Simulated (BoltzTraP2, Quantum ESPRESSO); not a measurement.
# NiO2: deformation potentials from strained cells, part 2 of 3

Aim: how do the band edges of NiO2 move and split under small strains? The cell was relaxed beforehand at this level; its volume lies 2.4 % over that of the starting entry.

Quantum ESPRESSO 7.5; DFT PBEsol, scalar-relativistic, plane waves, PseudoDojo norm-conserving pseudopotentials.

So far. Step 2 (Ground state): At this level the gap is 0.93 eV on the k-mesh of the self-consistent run, which can miss the band edges. Step 3 (Curvature at the band edges): The refined gap is 0.889 eV, 43 meV under the value on the ground-state mesh, which misses an extremum.

## Step 8: Ground state of the strained cell: along x, +1 %

A stretch along x gives the potentials and stresses for that axis.

The cell differs from the one that the last finished run ended in (a 2.757 → 2.813 Å, b 2.757 → 2.792 Å, c 4.729 → 4.777 Å, γ 120.0 → 120.2°).

relax.in reads:

```
 &control
    calculation='relax',
    prefix='x',
    outdir='./tmp',
    pseudo_dir='./pseudo',
    tprnfor=.true.,
    tstress=.true.,
    forc_conv_thr=2.0d-05,
    etot_conv_thr=1.0d-07,
    nstep=40,
 /
 &system
    ibrav=0,
    nat=3,
    ntyp=2,
    ecutwfc=98.0,
    occupations='fixed',
    nbnd=17,
 /
 &electrons
    conv_thr=1.0d-10,
    mixing_beta=0.7,
    electron_maxstep=100,
 /
 &ions
 /
ATOMIC_SPECIES
 Ni     58.6934  Ni.upf
 O      15.9990  O.upf
CELL_PARAMETERS angstrom
     2.813093402    0.000000000    0.000000000
    -1.406546702    2.412089455    0.000000000
     0.000000000    0.000000000    4.777265325
ATOMIC_POSITIONS crystal
 Ni     0.000000000   0.000000000   0.500000000
 O      0.666666667   0.333333333   0.694833100
 O      0.333333333   0.666666667   0.305166900
K_POINTS automatic
 9 9 4 0 0 0
```

The run is started by

```console
$ OMP_NUM_THREADS=1 mpirun -n 4 pw.x -nk 4 -in relax.in > relax.out
```

Output:

```text
[banner, memory and clock lines left out]
Program PWSCF v.7.5

     Message from routine setup:
     using ibrav=0 with symmetry is DISCOURAGED, use correct ibrav instead

     G-vector sticks info

     bravais-lattice index     =            0
     lattice parameter (alat)  =       5.3160  a.u.
     unit-cell volume          =     218.7528 (a.u.)^3
     number of atoms/cell      =            3
     number of atomic types    =            2
     number of electrons       =        30.00
[...]
bfgs converged in   7 scf cycles and   6 bfgs steps
     (criteria: energy <  1.0E-07 Ry, force <  2.0E-05 Ry/Bohr)

     End of BFGS Geometry Optimization

     Final energy             =    -401.0789523516 Ry

     File ./tmp/x.bfgs deleted, as requested
Begin final coordinates

ATOMIC_POSITIONS (crystal)
[...]
O                0.6659968825        0.3319937641        0.6934929901
O                0.3340031175        0.6680062359        0.3065070099
End final coordinates

     XML data file, charge density, pseudopotentials, collected wavefunctions
[key lines of the parts left out:]
!    total energy              =    -401.07895235 Ry
convergence has been achieved in   6 iterations
```

Run time: 97 s. Hardware: 4 MPI ranks of Arm Neoverse V2, shared host; peak memory 0.16 GiB.

Relaxation path:

```csv
step,energy less that of the first step (eV),largest force (eV/Å)
1,0.0000,0.1285
2,-0.0006,0.0807
3,-0.0009,0.0287
4,-0.0009,0.0055
5,-0.0009,0.0037
6,-0.0009,0.0018
7,-0.0009,0.0000
```

The relaxed structure:

```cif
data_structure
_symmetry_space_group_name_H-M 'P 1'
_symmetry_Int_Tables_number 1
_cell_length_a 2.8131
_cell_length_b 2.7922
_cell_length_c 4.7773
_cell_angle_alpha 90.000
_cell_angle_beta 90.000
_cell_angle_gamma 120.247
_cell_volume 32.42
loop_
_atom_site_label
_atom_site_type_symbol
_atom_site_fract_x
_atom_site_fract_y
_atom_site_fract_z
_atom_site_occupancy
Ni1 Ni 0.00000 0.00000 0.50000 1
O2 O 0.66600 0.33199 0.69349 1
O3 O 0.33400 0.66801 0.30651 1
```

From the first step to the last the energy fell by 0.001 eV, and the largest move was 0.007 Å (O3 and 1 other atom alike).

## Step 9: Strained cell: along x, +1 %

bands.in reads:

```
 &control
  verbosity = 'high'
    calculation='bands',
    prefix='x',
    outdir='./tmp',
    pseudo_dir='./pseudo',
 /
 &system
  nbnd = 21
    ibrav=0,
    nat=3,
    ntyp=2,
    ecutwfc=98.0,
    occupations='fixed',
 /
 &electrons
  diago_full_acc = .true.
  diago_thr_init = 1.0d-9
    conv_thr=1.0d-10,
    mixing_beta=0.7,
    electron_maxstep=100,
 /
 ATOMIC_SPECIES
 Ni     58.6934  Ni.upf
 O      15.9990  O.upf
CELL_PARAMETERS angstrom
     2.813093402    0.000000000    0.000000000
    -1.406546702    2.412089455    0.000000000
     0.000000000    0.000000000    4.777265325
ATOMIC_POSITIONS crystal
 Ni     0.000000000   0.000000000   0.500000000
 O      0.665996882   0.331993764   0.693492990
 O      0.334003118   0.668006236   0.306507010
K_POINTS crystal
 9
  -0.275806712  0.275806712  0.304875048 1
   0.000000000 -0.275806712  0.304875048 1
  -0.275806712  0.000000000 -0.304875048 1
   0.418813460  0.290593270  0.000000000 1
  -0.290593270 -0.290593270  0.000000000 1
  -0.290593270 -0.418813460  0.000000000 1
  -0.120380138  0.120380138  0.481811939 1
   0.000000000 -0.120380138  0.481811939 1
  -0.120380138  0.000000000 -0.481811939 1
```

The run is started by

```console
$ OMP_NUM_THREADS=1 mpirun -n 4 pw.x -nk 4 -in bands.in > bands.out
```

Output:

```text
[banner, memory and clock lines left out]
Program PWSCF v.7.5

     Atomic positions and unit cell read from directory:
     ./tmp/x.save/

     Message from routine setup:
     using ibrav=0 with symmetry is DISCOURAGED, use correct ibrav instead

     G-vector sticks info

     bravais-lattice index     =            0
     lattice parameter (alat)  =       5.3160  a.u.
     unit-cell volume          =     218.7528 (a.u.)^3
     number of atoms/cell      =            3
     number of atomic types    =            2
     number of electrons       =        30.00
[...]
8.8494  17.5500  19.2515  21.6907  23.0623

          k =-0.2758-0.1608-0.1795 (  3577 PWs)   bands (ev):

[...]
8.8655  17.5249  19.2939  21.7568  22.9709

          k = 0.4188 0.5831 0.0000 (  3584 PWs)   bands (ev):

[...]
8.2719  20.1478  21.3800  22.0902  22.1952

     [... levels at further points cut ...]
          k =-0.1204-0.0702-0.2837 (  3589 PWs)   bands (ev):

   -97.0898 -57.6838 -57.6734 -57.3806 -12.6039 -10.3951   0.9801   1.2478
     1.7943   4.0725   4.3852   5.2705   5.5576   5.9545   6.9239   8.6494
     9.0174  16.7424  17.1923  20.6809  25.0890

     XML data file, pseudopotentials, collected wavefunctions
```

It took 2 s on 4 MPI ranks; peak memory 0.16 GiB.

From the highest filled level of the list; bands 1 to 15 are filled. Levels at the listed points:

```csv
k1,k2,k3,band 13 (eV),band 14 (eV),band 15 (eV),band 16 (eV),band 17 (eV),band 18 (eV)
-0.2758,0.2758,0.3049,-0.9641,-0.9274,-0.3547,0.8578,1.938,10.6
0,-0.2758,0.3049,-0.9658,-0.9459,-0.314,0.878,1.922,10.62
-0.2758,0,-0.3049,-0.9641,-0.9274,-0.3547,0.8578,1.938,10.6
0.4188,0.2906,0,-1.776,-1.014,-0.5541,1.297,1.344,13.22
-0.2906,-0.2906,0,-1.762,-1.008,-0.5567,1.268,1.385,13.28
-0.2906,-0.4188,0,-1.762,-1.008,-0.5567,1.268,1.385,13.28
-0.1204,0.1204,0.4818,-1.37,-0.9731,-0.0038,1.722,2.09,9.815
0,-0.1204,0.4818,-1.333,-0.9978,0,1.732,2.079,9.82
-0.1204,0,-0.4818,-1.37,-0.9731,-0.0038,1.722,2.09,9.815
```

## Step 10: Ground state of the strained cell: along x, -1 %

The opposite sign, so that central differences cancel the even orders.

The cell differs from the one that the last finished run ended in (a 2.813 → 2.757 Å, b 2.792 → 2.778 Å, γ 120.2 → 119.8°).

relax.in, as its differences from that of step 8:

```diff
@@ -30,4 +30,4 @@
 CELL_PARAMETERS angstrom
-     2.813093402    0.000000000    0.000000000
-    -1.406546702    2.412089455    0.000000000
+     2.757388582    0.000000000    0.000000000
+    -1.378694292    2.412089455    0.000000000
      0.000000000    0.000000000    4.777265325
```

The run is started by

```console
$ OMP_NUM_THREADS=1 mpirun -n 4 pw.x -nk 4 -in relax.in > relax.out
```

Output:

```text
[banner, memory and clock lines left out]
Program PWSCF v.7.5

     Message from routine setup:
     using ibrav=0 with symmetry is DISCOURAGED, use correct ibrav instead

     G-vector sticks info

     bravais-lattice index     =            0
     lattice parameter (alat)  =       5.2107  a.u.
     unit-cell volume          =     214.4210 (a.u.)^3
     number of atoms/cell      =            3
     number of atomic types    =            2
     number of electrons       =        30.00
[...]
bfgs converged in   7 scf cycles and   6 bfgs steps
     (criteria: energy <  1.0E-07 Ry, force <  2.0E-05 Ry/Bohr)

     End of BFGS Geometry Optimization

     Final energy             =    -401.0789356217 Ry

     File ./tmp/x.bfgs deleted, as requested
Begin final coordinates

ATOMIC_POSITIONS (crystal)
[...]
O                0.6674080651        0.3348161292        0.6961955583
O                0.3325919349        0.6651838708        0.3038044417
End final coordinates

     XML data file, charge density, pseudopotentials, collected wavefunctions
[key lines of the parts left out:]
!    total energy              =    -401.07893562 Ry
convergence has been achieved in   6 iterations
```

Run time: 98 s. Hardware: 4 MPI ranks; peak memory 0.16 GiB; 6.5 min of CPU time.

The steps of the relaxation:

```csv
step,energy less that of the first step (eV),largest force (eV/Å)
1,0.0000,0.1387
2,-0.0006,0.0843
3,-0.0010,0.0261
4,-0.0010,0.0059
5,-0.0010,0.0040
6,-0.0010,0.0017
7,-0.0010,0.0000
```

Final coordinates:

```
Ni O
1.0
     2.75739    0.00000    0.00000
    -1.37869    2.41209    0.00000
     0.00000    0.00000    4.77727
Ni O
1 2
Cartesian
  0.0000 0.0000 2.3886
  1.3787 0.8076 3.3259
  0.0000 1.6045 1.4514
```

The relaxation ends 0.3 meV an atom lower, with a largest force of 2.5e-5 eV/Å.

## Step 11: Strained cell: along x, -1 %

bands.in, as its differences from that of step 9:

```diff
@@ -26,4 +26,4 @@
 CELL_PARAMETERS angstrom
-     2.813093402    0.000000000    0.000000000
-    -1.406546702    2.412089455    0.000000000
+     2.757388582    0.000000000    0.000000000
+    -1.378694292    2.412089455    0.000000000
      0.000000000    0.000000000    4.777265325
@@ -31,4 +31,4 @@
  Ni     0.000000000   0.000000000   0.500000000
- O      0.665996882   0.331993764   0.693492990
- O      0.334003118   0.668006236   0.306507010
+ O      0.667408065   0.334816129   0.696195558
+ O      0.332591935   0.665183871   0.303804442
 K_POINTS crystal
```

The run is started by

```console
$ OMP_NUM_THREADS=1 mpirun -n 4 pw.x -nk 4 -in bands.in > bands.out
```

Output:

```text
[banner, memory and clock lines left out]
Program PWSCF v.7.5

     Atomic positions and unit cell read from directory:
     ./tmp/x.save/

     Message from routine setup:
     using ibrav=0 with symmetry is DISCOURAGED, use correct ibrav instead

     G-vector sticks info

     bravais-lattice index     =            0
     lattice parameter (alat)  =       5.2107  a.u.
     unit-cell volume          =     214.4210 (a.u.)^3
     number of atoms/cell      =            3
     number of atomic types    =            2
     number of electrons       =        30.00
[...]
9.1777  17.9986  19.7327  22.2135  23.3635

          k =-0.2758-0.1576-0.1760 (  3507 PWs)   bands (ev):

[...]
9.1638  18.0230  19.6871  22.1485  23.4583

          k = 0.4188 0.5716 0.0000 (  3524 PWs)   bands (ev):

[...]
8.6558  20.7227  21.6869  22.5811  22.5854

     [... levels at further points cut ...]
          k =-0.1204-0.0688-0.2781 (  3513 PWs)   bands (ev):

   -96.8405 -57.4221 -57.4146 -57.1580 -12.4026 -10.2232   1.2366   1.4946
     1.9556   4.3375   4.5981   5.4984   5.8466   6.2436   7.1971   8.9607
     9.3256  17.2243  17.6232  21.0308  25.7411

     XML data file, pseudopotentials, collected wavefunctions
```

It took 2 s on 4 MPI ranks; peak memory 0.16 GiB; 7.5 s of CPU time.

From the highest filled level of the list; bands 1 to 15 are filled. Levels at the listed points:

```csv
k1,k2,k3,band 13 (eV),band 14 (eV),band 15 (eV),band 16 (eV),band 17 (eV),band 18 (eV)
-0.2758,0.2758,0.3049,-1.009,-0.9178,-0.3086,0.9158,1.967,10.83
0,-0.2758,0.3049,-0.9993,-0.9064,-0.3465,0.8952,1.981,10.8
-0.2758,0,-0.3049,-1.009,-0.9178,-0.3086,0.9158,1.967,10.83
0.4188,0.2906,0,-1.749,-0.9904,-0.54,1.289,1.459,13.53
-0.2906,-0.2906,0,-1.763,-1,-0.5348,1.315,1.42,13.47
-0.2906,-0.4188,0,-1.763,-1,-0.5348,1.315,1.42,13.47
-0.1204,0.1204,0.4818,-1.351,-0.9535,0,1.764,2.128,10.03
0,-0.1204,0.4818,-1.387,-0.9263,-0.0038,1.754,2.138,10.02
-0.1204,0,-0.4818,-1.351,-0.9535,0,1.764,2.128,10.03
```

## Step 12: Ground state of the strained cell: along z, +1 %

A stretch along z gives the potentials and stresses for that axis.

The cell differs from the one that the last finished run ended in (a 2.757 → 2.785 Å, b 2.778 → 2.785 Å, c 4.777 → 4.825 Å, γ 119.8 → 120.0°).

relax.in, as its differences from that of step 10:

```diff
@@ -30,5 +30,5 @@
 CELL_PARAMETERS angstrom
-     2.757388582    0.000000000    0.000000000
-    -1.378694292    2.412089455    0.000000000
-     0.000000000    0.000000000    4.777265325
+     2.785240992    0.000000000    0.000000000
+    -1.392620497    2.412089455    0.000000000
+     0.000000000    0.000000000    4.825037978
 ATOMIC_POSITIONS crystal
```

The run is started by

```console
$ OMP_NUM_THREADS=1 mpirun -n 4 pw.x -nk 4 -in relax.in > relax.out
```

Output:

```text
[banner, memory and clock lines left out]
Program PWSCF v.7.5

     Message from routine setup:
     using ibrav=0 with symmetry is DISCOURAGED, use correct ibrav instead

     G-vector sticks info

     bravais-lattice index     =            0
     lattice parameter (alat)  =       5.2633  a.u.
     unit-cell volume          =     218.7528 (a.u.)^3
     number of atoms/cell      =            3
     number of atomic types    =            2
     number of electrons       =        30.00
[...]
bfgs converged in   5 scf cycles and   4 bfgs steps
     (criteria: energy <  1.0E-07 Ry, force <  2.0E-05 Ry/Bohr)

     End of BFGS Geometry Optimization

     Final energy             =    -401.0791942223 Ry

     File ./tmp/x.bfgs deleted, as requested
Begin final coordinates

ATOMIC_POSITIONS (crystal)
[...]
O                0.6666666670        0.3333333330        0.6929114398
O                0.3333333330        0.6666666670        0.3070885602
End final coordinates

     XML data file, charge density, pseudopotentials, collected wavefunctions
[key lines of the parts left out:]
!    total energy              =    -401.07919422 Ry
convergence has been achieved in   4 iterations
```

The job ended after 35 s (4 MPI ranks; peak memory 0.16 GiB).

The relaxation ends 0.5 meV an atom lower, with a largest force of 7.9e-5 eV/Å.

## Step 13: Strained cell: along z, +1 %

bands.in, as its differences from that of step 11:

```diff
@@ -26,9 +26,9 @@
 CELL_PARAMETERS angstrom
-     2.757388582    0.000000000    0.000000000
-    -1.378694292    2.412089455    0.000000000
-     0.000000000    0.000000000    4.777265325
+     2.785240992    0.000000000    0.000000000
+    -1.392620497    2.412089455    0.000000000
+     0.000000000    0.000000000    4.825037978
 ATOMIC_POSITIONS crystal
  Ni     0.000000000   0.000000000   0.500000000
- O      0.667408065   0.334816129   0.696195558
- O      0.332591935   0.665183871   0.303804442
+ O      0.666666667   0.333333333   0.692911440
+ O      0.333333333   0.666666667   0.307088560
 K_POINTS crystal
```

The run is started by

```console
$ OMP_NUM_THREADS=1 mpirun -n 4 pw.x -nk 4 -in bands.in > bands.out
```

Output:

```text
[banner, memory and clock lines left out]
Program PWSCF v.7.5

     Atomic positions and unit cell read from directory:
     ./tmp/x.save/

     Message from routine setup:
     using ibrav=0 with symmetry is DISCOURAGED, use correct ibrav instead

     G-vector sticks info

     bravais-lattice index     =            0
     lattice parameter (alat)  =       5.2633  a.u.
     unit-cell volume          =     218.7528 (a.u.)^3
     number of atoms/cell      =            3
     number of atomic types    =            2
     number of electrons       =        30.00
[...]
8.8679  17.5648  19.3114  21.7403  23.0590

          k =-0.2758-0.1592-0.1760 (  3588 PWs)   bands (ev):

[...]
8.8679  17.5648  19.3114  21.7403  23.0590

          k = 0.4188 0.5774 0.0000 (  3596 PWs)   bands (ev):

[...]
8.3211  20.2662  21.3884  22.1815  22.2242

     [... levels at further points cut ...]
          k =-0.1204-0.0695-0.2781 (  3579 PWs)   bands (ev):

   -97.1146 -57.7009 -57.6951 -57.4186 -12.6549 -10.4508   0.9619   1.2215
     1.7093   4.0565   4.3429   5.2572   5.5557   5.9501   6.9033   8.6559
     9.0223  16.7629  17.2242  20.5847  25.2609

     XML data file, pseudopotentials, collected wavefunctions
```

It took 2 s on 4 MPI ranks; peak memory 0.16 GiB.

From the highest filled level of the list; bands 1 to 15 are filled. Levels at the listed points:

```csv
k1,k2,k3,band 13 (eV),band 14 (eV),band 15 (eV),band 16 (eV),band 17 (eV),band 18 (eV)
-0.2758,0.2758,0.3049,-0.9613,-0.9288,-0.331,0.9057,1.964,10.66
0,-0.2758,0.3049,-0.9613,-0.9288,-0.331,0.9057,1.964,10.66
-0.2758,0,-0.3049,-0.9613,-0.9288,-0.331,0.9057,1.964,10.66
0.4188,0.2906,0,-1.753,-0.994,-0.5408,1.311,1.418,13.36
-0.2906,-0.2906,0,-1.753,-0.994,-0.5408,1.311,1.418,13.36
-0.2906,-0.4188,0,-1.753,-0.994,-0.5408,1.311,1.418,13.36
-0.1204,0.1204,0.4818,-1.348,-0.9532,0,1.753,2.119,9.86
0,-0.1204,0.4818,-1.348,-0.9532,0,1.753,2.119,9.86
-0.1204,0,-0.4818,-1.348,-0.9532,0,1.753,2.119,9.86
```

## Step 14: Ground state of the strained cell: along z, -1 %

The same strain reversed: the difference of the two runs gives the linear term.

The cell differs from the one that the last finished run ended in (c 4.825 → 4.729 Å).

relax.in, as its differences from that of step 12:

```diff
@@ -32,3 +32,3 @@
     -1.392620497    2.412089455    0.000000000
-     0.000000000    0.000000000    4.825037978
+     0.000000000    0.000000000    4.729492672
 ATOMIC_POSITIONS crystal
```

The run is started by

```console
$ OMP_NUM_THREADS=1 mpirun -n 4 pw.x -nk 4 -in relax.in > relax.out
```

Output:

```text
[banner, memory and clock lines left out]
Program PWSCF v.7.5

     Message from routine setup:
     using ibrav=0 with symmetry is DISCOURAGED, use correct ibrav instead

     G-vector sticks info

     bravais-lattice index     =            0
     lattice parameter (alat)  =       5.2633  a.u.
     unit-cell volume          =     214.4210 (a.u.)^3
     number of atoms/cell      =            3
     number of atomic types    =            2
     number of electrons       =        30.00
[...]
bfgs converged in   5 scf cycles and   4 bfgs steps
     (criteria: energy <  1.0E-07 Ry, force <  2.0E-05 Ry/Bohr)

     End of BFGS Geometry Optimization

     Final energy             =    -401.0791551718 Ry

     File ./tmp/x.bfgs deleted, as requested
Begin final coordinates

ATOMIC_POSITIONS (crystal)
[...]
O                0.6666666670        0.3333333330        0.6967797389
O                0.3333333330        0.6666666670        0.3032202611
End final coordinates

     XML data file, charge density, pseudopotentials, collected wavefunctions
[key lines of the parts left out:]
!    total energy              =    -401.07915517 Ry
convergence has been achieved in   4 iterations
```

Run time: 35 s. Hardware: 4 MPI ranks; peak memory 0.16 GiB; 2.3 min of CPU time.

The relaxation ends 0.5 meV an atom lower, with a largest force of 1.2e-4 eV/Å.

(Part 2 of 3 ends here.)

[Launcher and loader lines and one remark on files are left out of these logs.]

[Logs are printed without paths, hosts, clocks, repeated set-up lines and the standing remarks that a program may print on its own settings, such as how far it seeks lower states.]

[Hosts, paths, dates, database ids (printed as entryN), source tags and the programs' standing remarks are cut or masked in the printed files.]
